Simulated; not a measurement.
# NMR shift of metallic YbZn from a Zeeman field

Aim: the contact shift that conduction electrons give to the nuclei of YbZn, and how far it is converged.

Program: an electronic-structure code. Level of theory: DFT, PBE, plane-wave PAW, default files (PAW set soft_2), collinear spin, scalar-relativistic. Results are calculated unless marked as measured.

## 1. The structure

The structure is cubic, space group Pm-3m (No. 221). Conventional cell: a = 3.629 Å, b = 3.629 Å, c = 3.629 Å, α = 90.00°, β = 90.00°, γ = 90.00°. Nearest to Yb lie 8 Zn at 3.14 Å. Zn has 8 Yb at 3.14 Å nearest. Farther neighbours are not listed.

The cell is an entry of the Crystallography Open Database; it need not be the form that is stable at ambient conditions.

## 2. Applying a field to the spins

A field acting on the spins alone polarises the electrons at the Fermi level, and through exchange the cores. The spin density that this leaves at a nucleus gives the contact field (2μ₀/3) μB ρ_s, and its ratio to B is the isotropic contact shift K; the spin-dipolar anisotropy is not included. The field, 300 T, is far above laboratory fields so that the moment stands clear of numerical noise; it splits the spins by 35 meV, against a smearing of 50 meV. The net moment comes from states near the Fermi level, so the mesh must be dense.

The input, input.yaml:

```yaml
crystal:
  lattice:
    - [3.629, 0.0, 0.0]
    - [0.0, 3.629, 0.0]
    - [0.0, 0.0, 3.629]
  atoms:
    - { symbol: Yb, position: [0.0, 0.0, 0.0] }
    - { symbol: Zn, position: [0.5, 0.5, 0.5] }
kpoints:
  mp_grid: { grid: [15, 15, 15] }
scf:
  lower_state_search: "off"
  occupations: { method: fermi_dirac, width: 0.05 }
  convergence: { dr2_threshold: 1.0e-10 }
hamiltonian:
  xc: pbe
output:
  efg: { contact_densities: true, quadrupole_moments_barn: { Zn: 0.122 } }
  forces: true
  dos: { de: 0.02 }
  write_density: true
  write_potential: true
  elf: true
  volumetric_format: npy
magnetization:
  spin_polarized: true
  magnetic_field: 300
```

On the command line:

```sh
> dft run input.yaml --threads 2 --pin off --max-ram 4096MiB --backend cpu --events-out ev --progress --plain --runs-dir out
```

Numbers of over 12 decimals in the logs are rounded to 6 here.

What it wrote:

```text
[a pick of lines, long numbers rounded; other set-up, energy and force rows are left out]
Functional definition: PBE
Basis set: ecut = 420 eV, 925 PW (Γ), exchange–correlation on 50×50×50 points (8 copies of the dense FFT grid, shifted against one another)
Symmetry: 48 space group operations
k-points: 120 of 3375
SCF iter   1: F=—  HF=-17111.336592 eV  |F-HF|=—  |Δ(HF+E_count)|=         —  Δρ=2.40e-1 (↑5.15e-2 ↓2.40e-1)  dr2=1.77e1  dr2_m=8.21e0  M=3.893 μB ∫|m|=3.893 μB  ethr=2.07e-3  ⟨swp⟩=1.0  Hψ=32361  notcnv=0
SCF iter   2: F=—  HF=-17113.985264 eV  |F-HF|=—  |Δ(HF+E_count)|=         —  Δρ=1.14e-1 (↑1.14e-1 ↓5.63e-2)  dr2=1.98e0  dr2_m=3.01e0  M=1.419 μB ∫|m|=1.442 μB  β_m=0.30  ethr=2.07e-3  ⟨swp⟩=2.8  Hψ=9886  notcnv=0
preconditioner: auto → Kerker (q_TF=auto, 2.602 Å⁻¹)  [metal: Δε(μ)=0.002 eV  Ē_g=9.863 eV  σ=0.050 eV  W_gap=0.01  n_scr=18 (ndim 8)  ℏωp=31.3 eV  f_vac=0.000  D(μ)=9.08/eV (n_scr^D=170)]
SCF iter   3: F=—  HF=-17114.808353 eV  |F-HF|=—  |Δ(HF+E_count)|=   8.23e-1  Δρ=1.45e-1 (↑7.32e-2 ↓1.45e-1)  dr2=2.46e0  dr2_m=5.10e0  M=0.531 μB ∫|m|=0.557 μB  β_m=0.30  ethr=2.07e-3  ⟨swp⟩=3.1  Hψ=14128  notcnv=0  defer=40
SCF iter   4: F=—  HF=-17114.398178 eV  |F-HF|=—  |Δ(HF+E_count)|=   4.10e-1  Δρ=6.48e-2 (↑5.65e-2 ↓6.48e-2)  dr2=1.50e-1  dr2_m=1.59e0  M=0.650 μB ∫|m|=0.671 μB  β_m=0.30  ethr=2.07e-3  ⟨swp⟩=3.2  Hψ=12775  notcnv=0  defer=59
SCF iter   5: F=—  HF=-17114.532557 eV  |F-HF|=—  |Δ(HF+E_count)|=   1.34e-1  Δρ=4.40e-2 (↑4.40e-2 ↓1.80e-2)  dr2=3.75e-1  dr2_m=3.99e-1  M=0.763 μB ∫|m|=0.778 μB  β_m=0.30  ethr=4.16e-4  ⟨swp⟩=3.1  Hψ=12059  notcnv=0  defer=43
SCF iter   6: F=—  HF=-17114.763908 eV  |F-HF|=—  |Δ(HF+E_count)|=   2.31e-1  Δρ=7.45e-2 (↑2.44e-2 ↓7.45e-2)  dr2=1.13e0  dr2_m=1.04e0  M=0.291 μB ∫|m|=0.304 μB  β_m=0.30  ethr=4.16e-4  ⟨swp⟩=3.1  Hψ=12232  notcnv=0  defer=43
SCF iter   7: F=—  HF=-17114.655896 eV  |F-HF|=—  |Δ(HF+E_count)|=   1.08e-1  Δρ=4.49e-2 (↑1.90e-2 ↓4.49e-2)  dr2=3.21e-1  dr2_m=4.37e-1  M=0.274 μB ∫|m|=0.286 μB  β_m=0.30  ethr=4.16e-4  ⟨swp⟩=3.0  Hψ=11482  notcnv=0  defer=55
SCF iter   8: F=—  HF=-17114.686038 eV  |F-HF|=—  |Δ(HF+E_count)|=   3.01e-2  Δρ=3.59e-2 (↑1.15e-2 ↓3.59e-2)  dr2=2.96e-1  dr2_m=2.36e-1  M=0.224 μB ∫|m|=0.234 μB  β_m=0.30  ethr=4.16e-4  ⟨swp⟩=1.0  Hψ=5472  notcnv=0  defer=55
SCF iter   9: F=—  HF=-17114.691162 eV  |F-HF|=—  |Δ(HF+E_count)|=   5.12e-3  Δρ=2.62e-2 (↑7.55e-3 ↓2.62e-2)  dr2=1.79e-1  dr2_m=1.18e-1  M=0.194 μB ∫|m|=0.202 μB  β_m=0.30  ethr=4.16e-4  ⟨swp⟩=1.1  Hψ=5492  notcnv=0  defer=55
SCF iter  10: F=—  HF=-17114.772234 eV  |F-HF|=—  |Δ(HF+E_count)|=   8.11e-2  Δρ=3.86e-2 (↑1.71e-2 ↓3.86e-2)  dr2=1.29e0  dr2_m=5.12e-2  M=0.498 μB ∫|m|=0.503 μB  β_m=0.16  ethr=4.16e-4  ⟨swp⟩=3.2  Hψ=11761  notcnv=0  defer=55  recentre
[...]
SCF iter  16: F=—  HF=-17114.696846 eV  |F-HF|=—  |Δ(HF+E_count)|=   1.88e-4  Δρ=5.57e-4 (↑4.87e-4 ↓5.57e-4)  dr2=5.20e-5  dr2_m=1.03e-4  M=0.058 μB ∫|m|=0.058 μB  β_m=0.78  ethr=4.49e-7  ⟨swp⟩=2.3  Hψ=9879  notcnv=0  defer=12
SCF iter  17: F=—  HF=-17114.697060 eV  |F-HF|=—  |Δ(HF+E_count)|=   2.15e-4  Δρ=8.06e-4 (↑4.34e-4 ↓8.06e-4)  dr2=6.33e-4  dr2_m=2.26e-5  M=0.054 μB ∫|m|=0.054 μB  β_m=0.68  ethr=1.45e-7  ⟨swp⟩=2.3  Hψ=9966  notcnv=0  defer=12  recentre
SCF iter  18: F=—  HF=-17114.697019 eV  |F-HF|=—  |Δ(HF+E_count)|=   4.12e-5  Δρ=4.93e-4 (↑1.76e-4 ↓4.93e-4)  dr2=1.99e-4  dr2_m=1.19e-5  M=0.056 μB ∫|m|=0.056 μB  β_m=0.64  ethr=1.45e-7  ⟨swp⟩=2.6  Hψ=8847  notcnv=0  defer=12
SCF iter  19: F=—  HF=-17114.697008 eV  |F-HF|=—  |Δ(HF+E_count)|=   1.09e-5  Δρ=1.22e-4 (↑1.22e-4 ↓4.83e-5)  dr2=1.77e-6  dr2_m=3.07e-6  M=0.058 μB ∫|m|=0.058 μB  β_m=0.82  ethr=1.45e-7  ⟨swp⟩=2.5  Hψ=8914  notcnv=0  defer=12
SCF iter  20: F=—  HF=-17114.697010 eV  |F-HF|=—  |Δ(HF+E_count)|=   2.25e-6  Δρ=6.64e-5 (↑6.43e-5 ↓6.64e-5)  dr2=6.49e-6  dr2_m=1.85e-7  M=0.057 μB ∫|m|=0.057 μB  β_m=0.91  ethr=4.90e-9  ⟨swp⟩=2.2  Hψ=9553  notcnv=0  defer=12
SCF iter  21: F=—  HF=-17114.697011 eV  |F-HF|=—  |Δ(HF+E_count)|=   8.81e-7  Δρ=7.41e-5 (↑3.88e-5 ↓7.41e-5)  dr2=5.31e-6  dr2_m=1.54e-7  M=0.057 μB ∫|m|=0.057 μB  β_m=0.85  ethr=4.90e-9  ⟨swp⟩=2.0  Hψ=9699  notcnv=0  defer=12
SCF iter  22: F=—  HF=-17114.697011 eV  |F-HF|=—  |Δ(HF+E_count)|=   2.52e-7  Δρ=2.84e-5 (↑1.43e-5 ↓2.84e-5)  dr2=7.65e-7  dr2_m=2.64e-8  M=0.057 μB ∫|m|=0.058 μB  β_m=0.92  ethr=4.90e-9  ⟨swp⟩=1.6  Hψ=6474  notcnv=0  defer=12
SCF iter  23: F=—  HF=-17114.697011 eV  |F-HF|=—  |Δ(HF+E_count)|=   2.52e-8  Δρ=7.36e-6 (↑3.51e-6 ↓7.36e-6)  dr2=4.78e-8  dr2_m=2.33e-9  M=0.058 μB ∫|m|=0.058 μB  β_m=0.58  ethr=2.12e-9  ⟨swp⟩=1.0  Hψ=5489  notcnv=0  defer=12
SCF iter  24: F=—  HF=-17114.697011 eV  |F-HF|=—  |Δ(HF+E_count)|=   4.26e-9  Δρ=7.93e-7 (↑7.93e-7 ↓4.47e-7)  dr2=2.93e-10  dr2_m=8.70e-11  M=0.058 μB ∫|m|=0.058 μB  β_m=0.79  ethr=1.33e-10  ⟨swp⟩=2.0  Hψ=8957  notcnv=0  defer=12
SCF iter  25: F=-17114.697011 eV  HF=-17114.697011 eV  |F-HF|=3.64e-11  |Δ(HF+E_count)|=  3.20e-10  Δρ=2.84e-7 (↑1.79e-7 ↓2.84e-7)  dr2=8.33e-11  dr2_m=4.37e-12  M=0.058 μB ∫|m|=0.058 μB  ethr=1.00e-12  ⟨swp⟩=8.4  Hψ=33787  notcnv=0
SCF converged after 25 iterations
Magnetization: 0.0576 μB (18.0288 up, 17.9712 down)
Absolute magnetization: 0.0578 μB (∫|ρ↑−ρ↓|, with the PAW one-centre terms)
Per-site moments (μB) at R_I (Å): [(0.039260, 1.296408), (0.00641846, 1.296408)]
Free energy (F): -17114.697011 eV
Fermi energy:    11.302484 eV
--- Forces (eV/Å), atoms counted from 1 ---
--- PAW observables at the nuclei: V_zz in 10²¹ V/m², potentials from the cell's mean, atoms counted from 1 ---
  atom   1  Yb V_zz =    +0.000000   η = 0.0000   by run symmetry: forbidden
            electrostatic potential = -13560.088583 V   contact ρ = 6429012.900207 e/Å³   contact ρ_s (e/Å³): all electrons +0.181001, valence +0.402758
  atom   2  Zn V_zz =    -0.000000   η = 0.0000   by run symmetry: forbidden   C_q = -0.0000 MHz
            electrostatic potential = -3946.091774 V   contact ρ = 166632.041171 e/Å³   contact ρ_s (e/Å³): all electrons +0.003248, valence +0.002641
--- Band table (eV; the first three rows and the last of 240) ---
  k-point 0 ↑: bands = ["-40.1907", "-12.4390", "-12.4390", "-12.4390", "4.2127", "4.2296", "4.2296", "4.3973", "4.3973", "4.3973", "10.8781", "10.8781", "10.8781", "10.8808", "10.8808", "10.8808", "10.9206", "12.3648", "12.3648", "16.0432", "16.0432", "16.0432", "17.1975"]
  k-point 1 ↑: bands = ["-40.1904", "-12.4496", "-12.4381", "-12.4381", "4.2315", "4.2355", "4.2780", "4.3958", "4.3958", "4.3979", "10.8751", "10.8761", "10.8791", "10.8791", "10.8831", "10.8831", "10.9203", "12.2970", "12.3874", "15.7764", "15.7764", "15.8142", "17.2054"]
  k-point 2 ↑: bands = ["-40.1895", "-12.4793", "-12.4356", "-12.4356", "4.2368", "4.2532", "4.3915", "4.3915", "4.3994", "4.4711", "10.8572", "10.8709", "10.8816", "10.8816", "10.8906", "10.8906", "10.9195", "12.0267", "12.4529", "15.2959", "15.2959", "15.5051", "17.2277"]
  k-point 119 ↓: bands = ["-40.1179", "-12.5651", "-12.5648", "-12.5648", "4.3356", "4.3390", "4.3390", "4.5423", "4.5423", "9.6630", "10.1848", "10.1848", "10.5369", "10.9457", "10.9461", "10.9461", "11.0040", "11.0091", "11.0091", "11.8014", "16.1700", "16.3460", "16.3460"]
```

It took 43 s on 2 threads of Arm Neoverse N1, shared host; peak memory 0.54 GiB; 82 s of CPU time.

The moment is 0.0576 μB a cell, a spin susceptibility of 53.6 × 10⁻⁶ emu per mole of atoms. With 7.769 T for 1 e/Å³:

| site | nucleus | contact shift (ppm) | from valence states | rest (mostly cores) |
| --- | --- | --- | --- | --- |
| Yb | 171Yb | 4690 | 10400 | -5740 |
| Zn | 67Zn | 84 | 68 | 16 |

The split depends on the files: semicore shells that they treat as valence count in the first part.

Spin density in the ac plane at fractional y = 0.000, with atoms of Yb within 0.2 Å of it.

Ten even steps from '_' (0.000 e/Å³) to '@' (0.087 e/Å³), each cell a mean:
```
##==..__________________::++
::..______________________::
____________________________
____________________________
____________________________
____________________________
____________________________
____________________________
____________________________
____________________________
____________________________
....______________________..
**==..__________________..==
@@**..__________________::##
```
Columns run along a (3.6 Å), rows up along c (3.6 Å). Atoms in or near the plane, at fractional coordinates: Yb at (0.00, 0.00).

## 3. Is the response linear?

The shift is a ratio that holds only while the moment grows in step with the field, so the field is doubled.

Changes to input.yaml since step 2:

```diff
@@ -19,9 +19,4 @@
   forces: true
-  dos: { de: 0.02 }
-  write_density: true
-  write_potential: true
-  elf: true
-  volumetric_format: npy
 magnetization:
   spin_polarized: true
-  magnetic_field: 300
+  magnetic_field: 600
```

What it wrote:

```text
[a pick of lines, long numbers rounded; other set-up, energy and force rows are left out]
[...]
Basis set: ecut = 420 eV, 925 PW (Γ), exchange–correlation on 50×50×50 points (8 copies of the dense FFT grid, shifted against one another)
[... 1 set-up line as in the run before ...]
k-points: 120 of 3375
[...]
SCF converged after 25 iterations
Magnetization: 0.1108 μB (18.0554 up, 17.9446 down)
Absolute magnetization: 0.1111 μB (∫|ρ↑−ρ↓|, with the PAW one-centre terms)
Per-site moments (μB) at R_I (Å): [(0.073837, 1.296408), (0.012938, 1.296408)]
Free energy (F): -17114.698481 eV
Fermi energy:    11.304584 eV
--- Forces (eV/Å), atoms counted from 1 ---
[...]
atom   1  Yb V_zz =    -0.000000   η = 0.0000   by run symmetry: forbidden
[...]
atom   2  Zn V_zz =    -0.000000   η = 0.0000   by run symmetry: forbidden   C_q = -0.0000 MHz
[...]
```

Elapsed: 39 s, on 2 threads; peak memory 0.53 GiB; 74 s of CPU time.

The moment goes from 0.0576 to 0.111 μB, a factor of 1.92, and the shift of Yb from 4690 to 4460 ppm. The response is not linear at these fields: Zn moves by -22 ppm, so the values depend on the field used.

## 4. Other settings

Each row names what differs in the settings from the first run, the PAW files staying the same unless named (PBE, default files (PAW set soft_2), mesh 15×15×15, fermi dirac smearing of 0.05 eV, cutoff 420 eV, 300 T). Shifts in ppm; times on 2 threads of Arm Neoverse N1, shared host.

```
           run  time  χ_s (10⁻⁶ emu/mol)    Yb    Zn
     first run  43 s                53.6  4690    84
  cold 0.05 eV  39 s                56.6  2830  -432
volume × 1.040  38 s                56.4  4400  -0.9
           LDA  37 s                43.1  3960   500
 mesh 19×19×19  75 s                51.0  4250    54
```

## 5. Results

```
171Yb contact shift : 4690 ppm
67Zn contact shift  : 84 ppm
spin susceptibility : 53.6 × 10⁻⁶ emu per mole of atoms
```

In words: The spin part of the Knight shift is 4690 ppm on Yb and 84 ppm on Zn in the first run. For its size, with shifts under 60 ppm counted as 60, Zn moves most with the settings. Another form of smearing at the same width (cold) changes the shift of Zn by -516 ppm; it is narrower in effect than Fermi-Dirac smearing, so mesh noise enters. The finer mesh 19×19×19 changes the shift of Zn by -30 ppm; at least one site moves by over 5 %, so the first run is not converged in the mesh. Another functional changes the shift of Zn by +416 ppm (LDA). Over the rows of this table on the first cell the shift spans 2830 to 4690 ppm on Yb and -432 to 500 ppm on Zn. On Zn the runs differ even in sign. On Yb the cores give a negative part that offsets part of the valence part, as is usual where d states carry the induced moment. 2 further runs of this session (failed, refused or on trial settings) are not shown. The orbital shift is left out; on d- and f-block metals such as Yb it can be large. Spin-orbit coupling is missing.

[Logs are printed without paths, hosts, clocks, repeated set-up lines and the standing remarks that a program may print on its own settings, such as how far it seeks lower states.]

[Hosts, paths, dates, database ids (printed as entryN), source tags and the programs' standing remarks are cut or masked in the printed files.]
